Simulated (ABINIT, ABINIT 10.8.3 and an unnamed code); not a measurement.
**Cs2KYF6 (Fm-3m): one GW calculation in two programs**

Wanted: a cross-check of GW on Cs2KYF6 (Fm-3m) between programs and kinds of potentials.

Main program and level: ABINIT 10.8.3 and the unnamed code; PBEsol and many-body steps on it, plane waves.

### 1. Set-up

Symmetry: Fm-3m, No. 225, cubic system. The conventional cell has a = 9.445 Å, b = 9.445 Å, c = 9.445 Å, α = 90.00°, β = 90.00°, γ = 90.00°. Nearest to K lie 6 F at 2.60 Å. Nearest to Cs lie 12 F at 3.35 Å. Y has 6 F at 2.13 Å nearest. Nearest to F lie 1 Y at 2.13 Å and 1 K at 2.60 Å and 4 Cs at 3.35 Å. Farther neighbours and most contacts between anions are not listed.

As a file:

```cif
data_structure
_symmetry_space_group_name_H-M 'Fm-3m'
_symmetry_Int_Tables_number 225
_cell_length_a 9.4450
_cell_length_b 9.4450
_cell_length_c 9.4450
_cell_angle_alpha 90.000
_cell_angle_beta 90.000
_cell_angle_gamma 90.000
_cell_volume 842.57
loop_
_atom_site_label
_atom_site_type_symbol
_atom_site_symmetry_multiplicity
_atom_site_Wyckoff_symbol
_atom_site_fract_x
_atom_site_fract_y
_atom_site_fract_z
_atom_site_occupancy
K1 K 4 b 0.50000 0.00000 0.00000 1
Cs1 Cs 8 c 0.25000 0.75000 0.75000 1
Y1 Y 4 a 0.00000 0.00000 0.00000 1
F1 F 24 e 0.22500 0.00000 0.00000 1
```

The cell and positions come from the Crystallography Open Database and are kept as given unless a step says otherwise. Spin-orbit coupling is left out unless a step names it.

### 2. Empty states on the mesh, 2×2×2 mesh, 412 bands

This step: ABINIT 10.8.3; DFT, PBEsol, plane waves, norm-conserving pseudopotentials.

The sums over transitions need many empty states on a uniform mesh; this step solves for them.

Contents of run.abi:

```
acell 3*1.0 Angstrom
rprim 
  -0.000000000000 4.722500000000 4.722500000000
  4.722500000000 -0.000000000000 4.722500000000
  4.722500000000 4.722500000000 0.000000000000
ntypat 4
znucl 19 55 39 9
natom 10
typat 1 2 2 3 4 4 4 4 4 4
xred 
  0.500000000000 0.500000000000 0.500000000000
  0.250000000000 0.250000000000 0.250000000000
  0.750000000000 0.750000000000 0.750000000000
  0.000000000000 0.000000000000 0.000000000000
  0.775000000000 0.225000000000 0.225000000000
  0.225000000000 0.775000000000 0.225000000000
  0.225000000000 0.775000000000 0.775000000000
  0.775000000000 0.225000000000 0.775000000000
  0.225000000000 0.225000000000 0.775000000000
  0.775000000000 0.775000000000 0.225000000000
pp_dirpath "pseudos"
pseudos "K.upf, Cs.upf, Y.upf, F.upf"
ecut 36
ngkpt 2 2 2
nshiftk 1
shiftk 0 0 0
kptopt 1
chksymbreak 0
iscf -2
irdden 1
istwfk *1
nband 412
nbdbuf 36
tolwfr 1e-09
nstep 60
prtvol 0
indata_prefix "in"
outdata_prefix "out"
tmpdata_prefix "tmp"
```

The run is started by

```bash
OMP_NUM_THREADS=2 mpirun -n 3 abinit run.abi > log
```

Numbers of over 12 decimals in the logs are rounded to 6 here.

The program printed:

```text
.Version 10.8.3 of ABINIT. v10.8.2 released Aug 2026.

 Symmetries : space group Fm -3 m (#225); Bravais cF (face-center cubic)
[... echo of the input left out ...]
== DATASET  1 ==================================================================
-   mpi_nproc: 3, omp_nthreads: 2 (-1 if OMP is not activated)

--- !DatasetInfo
iteration_state: {dtset: 1, }
dimensions: {natom: 10, nkpt: 3, mband: 412, nsppol: 1, nspinor: 1, nspden: 1, mpw: 14668, }
cutoff_energies: {ecut:  36.0, pawecutdg:  -1.0, }
[...]
2.88549    2.88549    2.88790    2.88790    2.89291    2.89292    2.93867    2.93903
   2.94602    2.94640    2.94689    2.96284    2.96360    2.96497    2.96708    2.96754
   2.96936    2.98414    2.98510    2.98579
 prteigrs : prtvol=0 or 1, do not print more k-points.

== END DATASET(S) ==============================================================
================================================================================

 -outvars: echo values of variables after computation  --------
            nband         412
             nkpt           3
          spgroup         225
 [... the other variables as echoed above ...]

 Calculation completed.
```

Elapsed: 7 min, on 3 MPI ranks of Intel Xeon 6975P-C (Granite Rapids), shared host; peak memory 0.72 GiB; 33 min of CPU time.

Numbers from this step:

```
gap                                                           : 6.587 eV
k of the valence top                                          : 0, 0, 0
k of the conduction bottom                                    : 0, 0, 0
least direct gap                                              : 6.587 eV
k points computed                                             : 3
lowest point of the top converged band, above the valence top : 74.9856 eV
```

On this mesh the gap is 6.587 eV.

The density comes from a self-consistent run that is not shown.

### 3. Screening, 2×2×2 mesh, 177 bands, screening to 141.5 eV

The RPA dielectric matrix is built and inverted for each q.

This step: RPA screening on PBEsol, plane waves, norm-conserving pseudopotentials.

run.abi, as its differences from that of step 2:

```diff
@@ -28,10 +28,11 @@
 chksymbreak 0
-iscf -2
-irdden 1
 istwfk *1
-nband 412
-nbdbuf 36
-tolwfr 1e-09
-nstep 60
-prtvol 0
+occopt 1
+irdwfk 1
+optdriver 3
+nband 177
+ecuteps 5.2
+inclvkb 2
+awtr 1
+symchi 1
 indata_prefix "in"
```

The run is started by

```bash
OMP_NUM_THREADS=1 mpirun -n 8 abinit run.abi > log
```

The program printed:

```text
.Version 10.8.3 of ABINIT. v10.8.2 released Aug 2026.

 Symmetries : space group Fm -3 m (#225); Bravais cF (face-center cubic)
[... echo of the input left out ...]
== DATASET  1 ==================================================================
-   mpi_nproc: 8, omp_nthreads: 1 (-1 if OMP is not activated)

--- !DatasetInfo
iteration_state: {dtset: 1, }
dimensions: {natom: 10, nkpt: 3, mband: 177, nsppol: 1, nspinor: 1, nspden: 1, mpw: 14668, }
cutoff_energies: {ecut:  36.0, pawecutdg:  -1.0, }
electrons: {nelect:   8.00000000E+01, charge:   0.00000000E+00, occopt:   1.00000000E+00, tsmear:   1.00000000E-02, }

 SCREENING: Calculation of the susceptibility and dielectric matrices

 Based on a program developped by R.W. Godby, V. Olevano, G. Onida, and L. Reining.
 Incorporated in ABINIT by V. Olevano, G.-M. Rignanese, and M. Torrent.
.Using double precision arithmetic ; gwpc =  8

[... cell and pseudopotentials left out ...]
--------------------------------------------------------------------------------

 ==== K-mesh for the wavefunctions ====
 Number of points in the irreducible wedge :     3
[... list of points left out ...]
 Together with 48 symmetry operations and time-reversal symmetry
 yields     8 points in the full Brillouin Zone.

 ==== Q-mesh for the screening function ====
 Number of points in the irreducible wedge :     3
[... list of points left out ...]
 Together with 48 symmetry operations and time-reversal symmetry
 yields     8 points in the full Brillouin Zone.

 setmesh: FFT mesh size selected  =    48x   48x   48
          total number of points  =       110592

 vcoul_init : cutoff-mode = AUXILIARY_FUNCTION
 q-points for optical limit:   1
     1)      0.000010    0.000020    0.000030

- screening: taking advantage of time-reversal symmetry
- Maximum band index for partially occupied states nbvw = 40
- Remaining bands to be divided among processors   nbcw = 137
- Number of bands treated by each node ~17

 Number of electrons calculated from density =   80.0000; Expected =   80.0000
 average of density, n =  0.056279
 r_s =    1.6188
 omega_plasma =   22.8839 [eV]

 calculating chi0 at frequencies [eV] :
  1    0.000000E+00    0.000000E+00
  2    0.000000E+00    2.288386E+01

--------------------------------------------------------------------------------
  q-point number  1        q = ( 0.000000, 0.000000, 0.000000) [r.l.u.]
--------------------------------------------------------------------------------
[... chi0 elements left out ...]
 For q-point:  0.000010 0.000020 0.000030
  dielectric constant =   2.1184
  dielectric constant without local fields =   2.3860

  Average fulfillment of the sum rule on Im[epsilon] for q-point    1 :     46.52  [%]
[... wings left out ...]
  q-point number  2        q = ( 0.500000, 0.000000, 0.000000) [r.l.u.]
--------------------------------------------------------------------------------
[... chi0 elements left out ...]
  Average fulfillment of the sum rule on Im[epsilon] for q-point    2 :     51.91  [%]

 [... 1 further q-points ...]
```

The job ended after 74 s (8 MPI ranks; peak memory 6 GiB; 9.8 min of CPU time).

Numbers from this step:

| Item | Value |
| --- | --- |
| ε∞ with local fields, on this mesh, along the program's q direction | 2.118 |
| the same without local fields | 2.386 |
| plasma frequency | 22.88 eV |
| plane waves in the screening matrix | 821 |

Local fields lower ε∞ by 11 %. On a Γ-centred mesh this coarse the value itself is usually too large, while a short band sum pulls it down.

### 4. ABINIT, norm-conserving, Godby-Needs plasmon pole

The self-energy is evaluated for the states that the input lists, and the levels follow from it, in one-shot runs by the linearised quasiparticle equation.

This step: G0W0 on PBEsol, plane waves, norm-conserving pseudopotentials.

run.abi, as its differences from that of step 3:

```diff
@@ -31,8 +31,15 @@
 irdwfk 1
-optdriver 3
+optdriver 4
 nband 177
+gwcalctyp 0
+ecutsigx 36
+symsigma 1
+nkptgw 1
+kptgw 
+  0.0000000000 0.0000000000 0.0000000000
+bdgw 
+  38 43
 ecuteps 5.2
-inclvkb 2
-awtr 1
-symchi 1
+irdscr 1
+ppmodel 1
 indata_prefix "in"
```

The program printed:

```text
.Version 10.8.3 of ABINIT. v10.8.2 released Aug 2026.

 Symmetries : space group Fm -3 m (#225); Bravais cF (face-center cubic)
[... echo of the input left out ...]
== DATASET  1 ==================================================================
-   mpi_nproc: 8, omp_nthreads: 1 (-1 if OMP is not activated)

--- !DatasetInfo
iteration_state: {dtset: 1, }
dimensions: {natom: 10, nkpt: 3, mband: 177, nsppol: 1, nspinor: 1, nspden: 1, mpw: 14668, }
cutoff_energies: {ecut:  36.0, pawecutdg:  -1.0, }
electrons: {nelect:   8.00000000E+01, charge:   0.00000000E+00, occopt:   1.00000000E+00, tsmear:   1.00000000E-02, }

 SIGMA: Calculation of the GW corrections

 Based on a program developped by R.W. Godby, V. Olevano, G. Onida, and L. Reining.
 Incorporated in ABINIT by V. Olevano, G.-M. Rignanese, and M. Torrent.
.Using double precision arithmetic ; gwpc =  8

[... cell and pseudopotentials left out ...]
--------------------------------------------------------------------------------

 ==== K-mesh for the wavefunctions ====
 Number of points in the irreducible wedge :     3
[... list of points left out ...]
 Together with 48 symmetry operations and time-reversal symmetry
 yields     8 points in the full Brillouin Zone.

 ==== Q-mesh for screening function ====
 Number of points in the irreducible wedge :     3
[... list of points left out ...]
 Together with 48 symmetry operations and time-reversal symmetry
 yields     8 points in the full Brillouin Zone.

 vcoul_init : cutoff-mode = AUXILIARY_FUNCTION
 q-points for optical limit:   1
     1)      0.000010    0.000020    0.000030
 setmesh: FFT mesh size selected  =    72x   72x   72
          total number of points  =       373248

 Number of electrons calculated from density =   80.0000; Expected =   80.0000
 average of density, n =  0.056279
 r_s =    1.6188
 omega_plasma =   22.8839 [eV]

 === KS Band Gaps ===
  >>>> For spin  1
   Minimum direct gap =   6.5866 [eV], located at k-point      :   0.0000  0.0000  0.0000
   Fundamental gap    =   6.5866 [eV], Top of valence bands at :   0.0000  0.0000  0.0000
                                       Bottom of conduction at :   0.0000  0.0000  0.0000
 SIGMA fundamental parameters:
 PLASMON POLE MODEL  1
 number of plane-waves for SigmaX                14649
 number of plane-waves for SigmaC and W            821
 number of plane-waves for wavefunctions         14649
 number of bands                                   177
 number of independent spin polarizations            1
 number of spinorial components                      1
 number of k-points in IBZ                           3
 number of q-points in IBZ                           3
 number of symmetry operations                      48
 number of k-points in BZ                            8
 number of q-points in BZ                            8
 number of frequencies for dSigma/dE                 9
 frequency step for dSigma/dE [eV]                0.25
 number of omega for Sigma on real axis              0
 max omega for Sigma on real axis  [eV]           0.00
 zcut for avoiding poles [eV]                     0.10

 EPSILON^-1 parameters (SCR file):
 dimension of the eps^-1 matrix on file            821
 dimension of the eps^-1 matrix used               821
 number of plane-waves for wavefunctions         14649
 number of bands                                   177
 number of q-points in IBZ                           3
 number of frequencies                               2
 number of real frequencies                          1
 number of imag frequencies                          1

 matrix elements of self-energy operator (all in [eV])

 Perturbative Calculation

--- !SelfEnergy_ee
iteration_state: {dtset: 1, }
kpoint     : [   0.000,    0.000,    0.000, ]
spin       : 1
KS_gap     :    6.587
QP_gap     :    9.688
Delta_QP_KS:    3.101
data: !SigmaeeData |
     Band     E0 <VxcDFT>   SigX SigC(E0)      Z dSigC/dE  Sig(E)    E-E0       E
       38  -0.166 -21.943 -29.273   5.293   0.796  -0.256 -23.564  -1.621  -1.788
       39  -0.166 -21.943 -29.273   5.293   0.796  -0.256 -23.564  -1.621  -1.788
       40  -0.166 -21.943 -29.273   5.293   0.796  -0.256 -23.564  -1.621  -1.788
       41   6.420  -8.046  -3.837  -2.555   0.894  -0.118  -6.566   1.480   7.900
       42   7.798  -7.813  -3.542  -2.469   0.893  -0.120  -6.204   1.609   9.408
       43   7.798  -7.813  -3.542  -2.469   0.893  -0.120  -6.204   1.609   9.408

== END DATASET(S) ==============================================================
================================================================================

 -outvars: echo values of variables after computation  --------
           etotal      0.0000000000E+00
            nband         177
             nkpt           3
          spgroup         225
 [... the other variables as echoed above ...]

 Calculation completed.
```

It took 27 s on 8 MPI ranks; peak memory 3.7 GiB; 3.6 min of CPU time.

This step gave:

```yaml
g0w0_gap_on_the_points_computed: 9.688 eV
starting_gap_on_the_mesh: 6.587 eV
k_of_the_valence_top: 0, 0, 0
k_of_the_conduction_bottom: 0, 0, 0
z_at_the_valence_top: 0.796
z_at_the_conduction_bottom: 0.894
least_direct_g0w0_gap_on_the_computed_points: 9.688 eV
```

The gap on the mesh goes from 6.59 eV to 9.69 eV, a correction of +3.10 eV.

### 5. Screening, 2×2×2 mesh, 177 bands, screening to 141.5 eV

This step: RPA screening on PBEsol, plane waves, norm-conserving pseudopotentials.

run.abi, as its differences from that of step 4:

```diff
@@ -31,15 +31,14 @@
 irdwfk 1
-optdriver 4
+optdriver 3
 nband 177
-gwcalctyp 0
-ecutsigx 36
-symsigma 1
-nkptgw 1
-kptgw 
-  0.0000000000 0.0000000000 0.0000000000
-bdgw 
-  38 43
 ecuteps 5.2
-irdscr 1
-ppmodel 1
+inclvkb 2
+awtr 1
+symchi 1
+gwcalctyp 2
+nfreqre 16
+freqremax 40 eV
+nfreqim 8
+spmeth 1
+nomegasf 120
 indata_prefix "in"
```

The program printed:

```text
.Version 10.8.3 of ABINIT. v10.8.2 released Aug 2026.

 Symmetries : space group Fm -3 m (#225); Bravais cF (face-center cubic)
[... echo of the input left out ...]
== DATASET  1 ==================================================================
-   mpi_nproc: 8, omp_nthreads: 1 (-1 if OMP is not activated)

--- !DatasetInfo
iteration_state: {dtset: 1, }
dimensions: {natom: 10, nkpt: 3, mband: 177, nsppol: 1, nspinor: 1, nspden: 1, mpw: 14668, }
cutoff_energies: {ecut:  36.0, pawecutdg:  -1.0, }
electrons: {nelect:   8.00000000E+01, charge:   0.00000000E+00, occopt:   1.00000000E+00, tsmear:   1.00000000E-02, }

 SCREENING: Calculation of the susceptibility and dielectric matrices

 Based on a program developped by R.W. Godby, V. Olevano, G. Onida, and L. Reining.
 Incorporated in ABINIT by V. Olevano, G.-M. Rignanese, and M. Torrent.
.Using double precision arithmetic ; gwpc =  8

[... cell and pseudopotentials left out ...]
--------------------------------------------------------------------------------

 ==== K-mesh for the wavefunctions ====
 Number of points in the irreducible wedge :     3
[... list of points left out ...]
 Together with 48 symmetry operations and time-reversal symmetry
 yields     8 points in the full Brillouin Zone.

 ==== Q-mesh for the screening function ====
 Number of points in the irreducible wedge :     3
[... list of points left out ...]
 Together with 48 symmetry operations and time-reversal symmetry
 yields     8 points in the full Brillouin Zone.

 setmesh: FFT mesh size selected  =    48x   48x   48
          total number of points  =       110592

 vcoul_init : cutoff-mode = AUXILIARY_FUNCTION
 q-points for optical limit:   1
     1)      0.000010    0.000020    0.000030

- screening: taking advantage of time-reversal symmetry
- Maximum band index for partially occupied states nbvw = 40
- Remaining bands to be divided among processors   nbcw = 137
- Number of bands treated by each node ~17

 Number of electrons calculated from density =   80.0000; Expected =   80.0000
 average of density, n =  0.056279
 r_s =    1.6188
 omega_plasma =   22.8839 [eV]

 calculating chi0 at frequencies [eV] :
  1    0.000000E+00    0.000000E+00
  2    2.666667E+00    0.000000E+00
  3    5.333333E+00    0.000000E+00
[...]
23    0.000000E+00    5.828122E+01
 24    0.000000E+00    8.206059E+01

--------------------------------------------------------------------------------
  q-point number  1        q = ( 0.000000, 0.000000, 0.000000) [r.l.u.]
--------------------------------------------------------------------------------
[... chi0 elements left out ...]
  [... further frequencies ...]

 No. of calculated frequencies >  15, stop printing
 For q-point:  0.000010 0.000020 0.000030
  dielectric constant =   2.1193
  dielectric constant without local fields =   2.3871

  Average fulfillment of the sum rule on Im[epsilon] for q-point    1 :     46.52  [%]
[... wings left out ...]
  q-point number  2        q = ( 0.500000, 0.000000, 0.000000) [r.l.u.]
--------------------------------------------------------------------------------
[... chi0 elements left out ...]
  [... further frequencies ...]

 No. of calculated frequencies >  15, stop printing
  Average fulfillment of the sum rule on Im[epsilon] for q-point    2 :     51.91  [%]

 [... 1 further q-points ...]
```

The job ended after 3.2 min (8 MPI ranks; peak memory 14 GiB).

This step gave:

```yaml
eps_infinity_with_local_fields_on_this_mesh_along_the_program_s_q_direction: 2.119
the_same_without_local_fields: 2.387
plasma_frequency: 22.88 eV
plane_waves_in_the_screening_matrix: 821
```

[end of part 1 of 2]

[Paths, hosts, dates, memory and timing lines, banners, echoed tables and standing remarks are left out of the program output.]

[Logs are printed without paths, hosts, clocks, repeated set-up lines and the standing remarks that a program may print on its own settings, such as how far it seeks lower states.]

[Runs of the session that timed out or met a known fault of the program may be left out.]

[Hosts, paths, dates, database ids (printed as entryN), source tags and the programs' standing remarks are cut or masked in the printed files.]

[G0W0 gaps are taken among the corrected bands and points alone; a level outside them can change the order at an edge.]

[Where the unnamed code stands beside ABINIT at settings called matched, ABINIT's density can come from a denser mesh and the files from another edition; pairs whose starting gaps differed by over 0.03 eV were left out, so agreement reads better than it is.]
